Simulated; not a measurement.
# Si3N4 (P6_3/m): V_N (site 1), q = +1, part 2 of 2

One charge state (+1) of a vacancy in Si3N4 (P6_3/m), run in a cell of 126 host atoms with 1 N taken out.

Plane-wave PAW DFT, PBEsol; relaxation and single points of a defect supercell at fixed charge in a uniform background.

So far: Starting point; Geometry, PBEsol.

## (3) Single point

Level of this step: plane-wave PAW DFT, PBEsol; single point of a charged defect supercell on the structure relaxed with PBEsol; PAW set soft_1.

The relaxed structure is kept and the sampling changed to a 2×2×2 shifted mesh. This run also reports how far each state near the gap is spread.

The sampling is now a 2×2×2 shifted mesh.

Input file qp1.point/input.yaml:

```yaml
crystal:
  checkpoint: "../qp1.relax.run"
  host: checkpoint
total_charge: 1
basis:
  ecutwfc: 420
  xc_grid: 2
hamiltonian:
  xc: pbesol
  pseudopotentials: { kind: paw, paw: { folder: soft_1 }, xc_functional: pbe }
kpoints:
  mp_grid: { grid: [2, 2, 2], shift: [0.5, 0.5, 0.5] }
scf:
  occupations: { method: fermi_dirac, width: 0.01 }
  max_iter: 60
output:
  forces: true
  eigenvalues: true
  charged_corrections:
    epsilon: [4.29, 4.29, 4.37]
    static_epsilon: [8.29, 8.29, 8.25]
    defect_position: [0.576408, 0.453208, 0.583333]
  eigenstates: { localisation: true }
  populations: true
  band_densities: [{ bands: [v1, v1] }, { bands: [c1, c1] }]
  write_density: true
  write_potential: true
  volumetric_format: npy
checkpoint:
  read: "../qp1.relax.run"
  write: "../qp1.point.run"
  compress: false
  write_wavefunctions: false
  write_every: 100000
```

The run is started by

```bash
$ dft run input.yaml --threads 4 --pin off --max-ram 15073MiB --backend cpu --events-out ev --progress --plain --runs-dir out
```

Numbers of over 12 decimals in the logs are rounded to 6 here.

Log:

```text
[...]
crystal.checkpoint: the structure is that of <dir>, a `relax` run, at its step 7: its result, under pbesol at a charge of 1 e; 125 atoms read, 0 with a starting moment; crystal.structure_sha256 for this input is
[...]
Crystal: 125 atoms, lattice volume = 1260.175 Å³
Basis set: ecut = 420 eV, 24581 PW (Γ), exchange–correlation on 180×180×120 points (8 copies of the dense FFT grid, shifted against one another)
Bands: 410, of which v1, the nominal top of the filled ones, is band 285 counted from 1 (284 counted from 0)
Symmetry: 1 space group operations
[...]
k-points: 4 of 8 (time reversal used)
[...]
SCF iter   4: F=-60589.005659 eV  HF=-60589.005659 eV  |F-HF|=2.26e-8  |Δ(HF+E_count)|=   3.59e-9  Δρ=1.37e-6  dr2=3.28e-8  ethr=1.75e-11  ⟨swp⟩=15.0  Hψ=11836  notcnv=0
SCF 1 converged in 4 iterations: F = -60589.005659 eV  dr2 = 3.28e-8
[...]
SCF converged after 4 iterations
Free energy (F): -60589.005659 eV
[...]
Internal energy: -60589.005659 eV  (E = F + TS)
E sigma→0 (E₀):  -60589.005659 eV
Fermi energy:    9.661478 eV
[...]
--- Forces (eV/Å), atoms counted from 1 ---
  atom   1  Si    -0.00340843     0.00315263    -0.00099333
  atom   2  Si     0.01098768     0.00324545     0.00403933
  [... 53 atoms left out ...]
  atom  56  Si     0.00324316     0.00426589    -0.01476285
  [... 2 atoms left out ...]
  atom  59  Si    -0.00370885    -0.00351595     0.01699896
  [... 2 atoms left out ...]
  atom  62  N     -0.00366744    -0.00392150     0.00157571
  [... 3 atoms left out ...]
  atom  66  N     -0.00744448    -0.00413146    -0.00385596
  [... 7 atoms left out ...]
  atom  74  N      0.00310040    -0.00625811     0.00013546
  [... 6 atoms left out ...]
  atom  81  N     -0.00066369     0.00480409     0.00073494
  [... 18 atoms left out ...]
  atom 100  Si    -0.00034747     0.01424330    -0.01242554
  [... 6 atoms left out ...]
  atom 107  N      0.00175227    -0.01417616     0.00604772
  [... 7 atoms left out ...]
  atom 115  N     -0.00195621    -0.00603232     0.00022067
  [... 6 atoms left out ...]
  atom 122  N     -0.00011463     0.00045095    -0.00305085
  [... 3 atoms left out ...]
  max |Σ_I F_I| component: 3.13e-5 eV/Å
[...]
F Makov-Payne    = n/a  (the rows are of the electrons' constant alone; dft place-levels tells what screens the charge)
[...]
--- Band table (eV) ---
[...]
[... further k-points left out ...]
--- Löwdin populations: 125 sites ---
  site symbol       q [e]
     0     Si      2.6234
     1     Si      2.6197
  [... 53 atoms left out ...]
    55     Si      2.8318
  [... 2 atoms left out ...]
    58     Si      2.8926
  [... 2 atoms left out ...]
    61      N      5.9010
  [... 3 atoms left out ...]
    65      N      5.8911
  [... 7 atoms left out ...]
    73      N      5.8818
  [... 6 atoms left out ...]
    80      N      5.8866
  [... 18 atoms left out ...]
    99     Si      2.8945
  [... 6 atoms left out ...]
   106      N      5.8913
  [... 7 atoms left out ...]
   114      N      5.8818
  [... 6 atoms left out ...]
   121      N      5.8865
  [... 3 atoms left out ...]
  spilling = 0.014229 (of n_electrons = 570.000000)
--- Band densities, each state counted as filled ---
  window                                       electrons  max residual (eV)  cut levels
  bands: [v1, v1]                               2.000000             2.5e-9           0
  bands: [c1, c1]                               2.000000             1.6e-4           0
```

Run time: 2.6 min. Hardware: 4 threads of Arm Neoverse V2, shared host; peak memory 8.4 GiB.

The column dr2 measures how far the density is from self-consistency, as an energy; F and HF (Harris–Foulkes) agree once it is small.

Under PBEsol at a 2×2×2 shifted mesh the largest force component on this structure is 0.02 eV/Å.

From eigenstates.tsv, first k-point; energies on the run's zero. The participation number counts the atoms that a state is spread over, of 125; bands count from 0.

```csv
spin,band,energy (eV),occupation,participation,largest share on,share
both,279,8.081,2.00,21.1,N19,0.09
both,280,8.112,2.00,58.3,N22,0.04
both,281,8.175,2.00,37.2,N106,0.05
both,282,8.294,2.00,38.6,N105,0.07
both,283,8.304,2.00,48.7,N104,0.06
both,284,8.393,2.00,41.8,N63,0.05
both,285,10.842,0.00,7.2,Si59,0.25
both,286,11.182,0.00,7.7,Si56,0.28
both,287,12.746,0.00,18.1,Si56,0.14
both,288,13.377,0.00,108.8,Si14,0.02
both,289,13.433,0.00,109.5,Si55,0.02
```

Under PBEsol at the first k-point of a 2×2×2 shifted mesh, the highest filled state is spread over 42 of 125 atoms, and the lowest empty one, 2.45 eV above it, is spread over 7 of 125 atoms.

Löwdin populations of the atoms near the centre, and their excess over far atoms of the same element, which can also hold differences between inequivalent host sites (the log counts sites from 0):

```csv
atom,distance from the centre (Å),electrons,excess
Si100,1.66,2.895,0.273
Si59,1.67,2.893,0.271
Si56,1.71,2.832,0.210
N62,2.68,5.901,-0.011
N122,2.70,5.887,-0.026
N81,2.70,5.887,-0.026
N115,2.72,5.882,-0.030
N74,2.72,5.882,-0.030
```

Smooth density of the highest filled band in the ab plane at fractional z = 0.583, through the centre, with atoms of Si and N within 0.45 Å of it.

Ten steps, logarithmic in the rise over the least value, from '0' (0.00 × 1e-2 Å⁻³) to '9' (1.35 × 1e-2 Å⁻³), each cell a mean:
```
0000000001223210001111368642211100000
0111000000111111122321243223200110000
0110010012211000001211100123100012321
1111211356421001121111211011000257641
0122113688753112112435531000001478521
1110024579752000136878631000012575310
4421122466420000257745310011124553112
9531111221000001233111000110112211146
6411112210000000110000001000001122356
1122012100111000000000000111112332123
0222000124432100011111112110011111121
1111001477642101222122222100001112443
1011112697410012222223221011113547864
0111026984211111112222110000147999962
2221146652113441012221000001358965421
4320012111247752111111000001245411123
3211011222344420111210000000011111233
1111123322121001101100110012100111111
0100001110110011000024432122011101220
1001111111221000001368752121321146641
2011114536641000001489632123311489865
1000147878530011026985101222113568974
0001357644211211146753114552111257642
0001232100123310122210159962111233210
```
Columns run along a (13.0 Å), rows up along b (13.0 Å). Atoms in or near the plane, at fractional coordinates: Si at (0.02, 0.81), Si at (0.35, 0.48), Si at (0.69, 0.14), Si at (0.20, 0.22), Si at (0.53, 0.88), Si at (0.86, 0.55), Si at (0.12, 0.65), Si at (0.45, 0.31), Si at (0.79, 0.98), N at (0.00, 0.67), N at (0.34, 0.34), N at (0.67, 0.00), N at (0.22, 0.46), N at (0.55, 0.12) and more.

Smooth density of the lowest empty band in the ab plane at fractional z = 0.583, through the centre, with atoms of Si and N within 0.45 Å of it.

Values in units of 1e-3 Å⁻³, 13 rows by 16 columns, each cell a mean:
```
0.0 0.0 0.0 0.0 0.0 0.0 0.0 0.0 0.0 0.0 0.0 0.0 0.0 0.0 0.0 0.0
0.0 0.0 0.0 0.0 0.0 0.0 0.0 0.0 0.0 0.0 0.0 0.0 0.0 0.0 0.0 0.0
0.0 0.0 0.0 0.0 0.0 0.0 0.0 0.0 0.0 0.0 0.0 0.0 0.0 0.0 0.0 0.0
0.1 0.0 0.0 0.0 0.0 0.0 0.0 0.0 0.0 0.0 0.0 0.0 0.0 0.0 0.0 0.0
0.2 0.0 0.0 0.0 0.0 0.0 0.0 0.0 0.0 0.0 0.1 0.1 0.1 0.0 0.0 0.1
0.0 0.0 0.0 0.0 0.0 0.0 0.0 0.0 0.1 0.5 1.4 0.9 0.1 0.0 0.0 0.0
0.0 0.0 0.0 0.0 0.0 0.1 0.1 0.1 0.6 2.0 2.3 0.5 0.1 0.0 0.0 0.0
0.0 0.0 0.0 0.0 0.0 0.1 0.1 0.4 1.3 1.2 0.5 0.1 0.0 0.0 0.0 0.0
0.0 0.0 0.0 0.0 0.2 1.6 0.2 1.4 0.8 0.2 0.0 0.0 0.0 0.0 0.0 0.0
0.0 0.0 0.0 0.0 0.1 0.1 0.3 0.6 0.1 0.0 0.0 0.0 0.0 0.0 0.0 0.0
0.0 0.0 0.0 0.0 0.0 0.0 0.0 0.0 0.0 0.0 0.0 0.0 0.0 0.0 0.0 0.0
0.0 0.0 0.0 0.0 0.0 0.0 0.0 0.0 0.0 0.0 0.0 0.0 0.0 0.0 0.0 0.0
0.0 0.0 0.0 0.0 0.0 0.0 0.0 0.0 0.0 0.0 0.0 0.0 0.0 0.0 0.0 0.0
```
Columns run along a (13.0 Å), rows up along b (13.0 Å). Atoms in or near the plane, at fractional coordinates: Si at (0.02, 0.81), Si at (0.35, 0.48), Si at (0.69, 0.14), Si at (0.20, 0.22), Si at (0.53, 0.88), Si at (0.86, 0.55), Si at (0.12, 0.65), Si at (0.45, 0.31), Si at (0.79, 0.98), N at (0.00, 0.67), N at (0.34, 0.34), N at (0.67, 0.00), N at (0.22, 0.46), N at (0.55, 0.12) and more.

Electrostatic potential energy in the ab plane at fractional z = 0.583, through the centre, with atoms of Si and N within 0.45 Å of it. With pseudopotentials it is smooth inside the atoms' cores, unlike the true potential.

Values in eV, 13 rows by 16 columns, each cell a mean:
```
 13  11  10  10  13  12  12  10  -5  -8 -16 -12 -17  -7  12  14
 -7  -5  10  12   8   9  10 -10 -14  -9  10   6   5  10   9   9
-14  -7  10 -16 -21  11  10  -1 -19 -10  12  12   9  -9 -29 -15
-17   2  -7  -9   9  14  13   8 -21   0  13  12  11   0   3  -5
-20 -17 -17   5  13  14  13  11   9  11  13  13  12   9   3 -20
  5  -8   3  12  13   7   0   8  11  12  10  10   6 -13 -19   4
 12  10   7 -17 -10 -14 -19   7  12  11   9  10   0 -17 -13  10
 13  10   1 -15  -4 -17  -2   5   5  11  12  13  11 -15 -24  10
 14  13  12   9  -1 -32 -16 -16 -11  11  13  14  13   6   8  13
 11  11  -1 -16  -8   1 -13 -12   7  13  13  10   9  11  12  12
 10   7 -19 -14   4  11   9   9   5  -3  -4 -17  -2  12   4   1
 13  10   0 -30  -3  13  11   7 -26 -15 -19 -12   6   4 -31  -2
 14  14   5  -4  10  13  13  12   9   8 -17 -16  -9 -14   5  14
```
Columns run along a (13.0 Å; values clipped at the 3rd and 97th percentile), rows up along b (13.0 Å). Atoms in or near the plane, at fractional coordinates: Si at (0.02, 0.81), Si at (0.35, 0.48), Si at (0.69, 0.14), Si at (0.20, 0.22), Si at (0.53, 0.88), Si at (0.86, 0.55), Si at (0.12, 0.65), Si at (0.45, 0.31), Si at (0.79, 0.98), N at (0.00, 0.67), N at (0.34, 0.34), N at (0.67, 0.00), N at (0.22, 0.46), N at (0.55, 0.12) and more.

From the caveats of place-levels on the PBEsol run of this state at a 2×2×2 shifted mesh, each cut to its opening words:

- charge +1: it parts from the run at its places by a charge that spreads by about 1.7 Å along one vector (1.5 Å or more is wide), by its potential at epsilon [4.29, 4.29, [...]
- charge +1: its displacements don't fall off away from the defect: farther atoms stand 0.014 Å off the host's places

## (4) Summary of results

- charge: +1
- total moment: none, the run has no spin polarisation
- energy gained in the first finished relaxation of this state as set up: 5.62 eV, from the randomly displaced start
- largest displacement from the ideal sites: 0.09 Å
- atoms nearest to the centre: Si 1.66, Si 1.67, Si 1.71, N 2.68, N 2.70, N 2.70, N 2.72, N 2.72 Å
- highest filled state at the first k-point: spread over 42 of 125 atoms
- lowest empty state at the first k-point: 2.45 eV above it, spread over 7 of 125 atoms

At charge +1 the cell relaxes by 5.62 eV from its start (a figure that depends in part on that start) in its first finished relaxation; after the last one (PBEsol) atoms stand up to 0.09 Å from the ideal sites; at the first k-point the highest filled state is spread over 42 of 125 atoms and the lowest empty one lies 2.45 eV above it. place-levels (PBEsol) holds charge +1 at 0 μB, and puts (+2/+1) at 0.00 eV (with band filling) and (+1/0) at 1.61 eV above the valence top, with a gap of 4.36 eV. The energy fell by 5.622 eV from the randomly displaced start; against the sites as typed, N74 ends farthest off, by 0.09 Å, once the mean shift is taken out. Against a neutral run at the same places, place-levels reads the difference in charge as wide (1.73 Å where it is widest against the cell, wide from 1.49 Å); the carrier so read can be that of either run. Limits: the images are only 8.6 Å apart; PBEsol makes the gap too small and tends to spread out bound carriers.

[Logs are printed without paths, hosts, clocks, repeated set-up lines and the standing remarks that a program may print on its own settings, such as how far it seeks lower states.]

[Hosts, paths, dates, database ids (printed as entryN), source tags and the programs' standing remarks are cut or masked in the printed files.]

[A defect's name tells the site on which it was built; relaxed atoms can leave that site.]

[For some hosts the program warned that the k-mesh of the response run may be too coarse for force constants and the static dielectric constant; such warnings are not shown here.]
